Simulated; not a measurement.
The system is SnPbS2 (model structure).

The cell holds 4 atoms: 1 Pb, 1 Sn and 2 S. Its edges and angles: a = 4.282 Å, b = 4.171 Å, c = 29.726 Å, α = 90.0°, β = 90.0°, γ = 90.0°. The Sn of the upper face replaced by Pb in a single layer of SnS. Vacuum lies along c.

```xyz
4
Lattice="4.2815 0.0000 0.0000 0.0000 4.1710 0.0000 0.0000 0.0000 29.7264" Properties=species:S:1:pos:R:3
Pb    0.1497    0.0000   10.8934
Sn    2.1826    2.0855    8.0653
S     0.3643    0.0000    8.2314
S     2.4335    2.0855   10.6608
```

Level of theory: DFT, PBE, plane-wave PAW, default files, scalar-relativistic, independent-particle optical response without local fields. Settings: response mesh 11×11×1, line width 0.15 eV, cutoff 420 eV, fixed occupations, geometry relaxed. Values taken over the cell's volume include its vacuum. Excitons and phonon-assisted transitions are missing, and so are local fields; PBE gaps are as a rule too small, which pulls the onset down and the polarisability up, while the missing spin-orbit coupling works the other way with such heavy atoms.

Predict the Im polarisability per area against photon energy.

Light drives vertical transitions, so the absorption sets in only above the least direct gap, 1.60 eV, apart from the broadening. The most distinct maxima of the Im polarisability per area (E ∥ x) lie at 2.35 and 3.15 eV, the highest at 3.15 eV. It passes 3 % of its top at 1.4 eV.

The Im polarisability per area has structure finer than the step of the table below, so its rows give means over 0.5 eV, whole bins alone (the curve runs from 0 to 15 eV). Peaks (eV: height): E ∥ x 2.35: 10.7, 3.15: 14.7; E ∥ y 2.35: 12.6, 3.15: 13.5.

Im polarisability per area against photon energy; means over each step:

```csv
photon energy (eV),E ∥ x (Å),E ∥ y (Å)
0.5,0,0
1.0,0.00293,2.4e-4
1.5,2.00,1.26
2.0,4.71,5.56
2.5,9.19,10.4
3.0,12.5,12.2
3.5,10.5,10.3
4.0,5.48,5.72
4.5,4.21,4.17
5.0,2.81,2.81
5.5,2.06,2.19
6.0,1.51,1.69
6.5,1.93,2.24
7.0,1.85,1.91
7.5,1.40,1.33
8.0,1.39,1.33
8.5,1.76,1.59
9.0,1.41,1.37
9.5,1.16,1.22
10.0,1.02,0.926
10.5,0.844,0.734
11.0,0.833,0.769
11.5,0.687,0.603
12.0,0.589,0.578
12.5,0.445,0.463
13.0,0.314,0.312
13.5,0.315,0.291
14.0,0.255,0.246
14.5,0.215,0.213
```

Run time: 3.6 min on 4 threads of Intel Xeon Platinum 8488C (Sapphire Rapids), shared host (SCF and optical response, PBE, SnPbS2, 4 atoms, k-mesh 6×7×1, cutoff 420 eV, dense mesh 11×11×1).

[Logs are printed without paths, hosts, clocks, repeated set-up lines and the standing remarks that a program may print on its own settings, such as how far it seeks lower states.]

[Hosts, paths, dates, database ids (printed as entryN), source tags and the programs' standing remarks are cut or masked in the printed files.]
